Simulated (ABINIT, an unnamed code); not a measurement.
# Calculated records

**YB6 (Pm-3m): zone-centre phonons**

It takes space group Pm-3m (No. 221, cubic). The conventional cell has a = 4.042 Å, b = 4.042 Å, c = 4.042 Å, α = 90.00°, β = 90.00°, γ = 90.00°. Nearest to Y lie 24 B at 2.97 Å. Nearest to B lie 6 B at 1.61 to 2.43 Å and 4 Y at 2.97 Å. Farther neighbours are not listed.

```
method                                                                 : DFT LDA, scalar-relativistic, plane waves, JTH PAW pseudopotentials
program                                                                : ABINIT 10.8.3
settings of one run                                                    : cutoff 18 Ha, 6×6×6 k-mesh, nonlocal form spherical harmonics, Gaussian occupations, smearing width 0.01 Ha, q point (0, 0, 0), tolvrs 1.00e-10
notes                                                                  : The database entry behind the starting cell differs from later determinations by our own check (about 0.3 % long, ideal inner coordinate). The program’s warnings: PAW SPHERES ARE OVERLAPPING!
. In a metal the frequencies hang on the k mesh and the smearing, most of all near Kohn anomalies. The runs are without spin polarisation, although the cell has an odd electron count or an open d or f shell, so a magnetic state was not tested.
space group after relaxation                                           : Pm-3m
volume per atom                                                        : 9.43 Å³
highest optical zone-centre mode (no LO-TO term)                       : 1393 cm⁻¹
lowest optical zone-centre mode                                        : 109.0 cm⁻¹
imaginary optical modes at the zone centre (no q mesh in this session) : none
```

At the LDA level the optical modes of YB6 (Pm-3m) at the zone centre run from 109 to 1393 cm⁻¹. These are harmonic frequencies at zero temperature: anharmonic shifts and linewidths and thermal expansion are left out.

Measured cost of this study's runs, whether or not they are used above (LDA, YB6, 7 atoms), on shared hosts:

| program | run | k-mesh | cutoff | hardware | runs | wall time |
| --- | --- | --- | --- | --- | --- | --- |
| unnamed code | SCF | 4×4×4 | 420 eV | 4 threads of AMD EPYC 9R14 (Zen 4) | 1 | 0.35 s |
| unnamed code | cell relaxation | 6×6×6 | 420 eV | 4 threads of AMD EPYC 9R14 (Zen 4) | 2 | 1.3 to 1.7 s each |

Each time is that of one step. Some steps read the files of earlier runs, which need not all be listed here.

[Host names and launcher messages were left out of these logs when they were recorded.]

[Logs are printed without paths, hosts, clocks, repeated set-up lines and the standing remarks that a program may print on its own settings, such as how far it seeks lower states.]

[Hosts, paths, dates, database ids (printed as entryN), source tags and the programs' standing remarks are cut or masked in the printed files.]
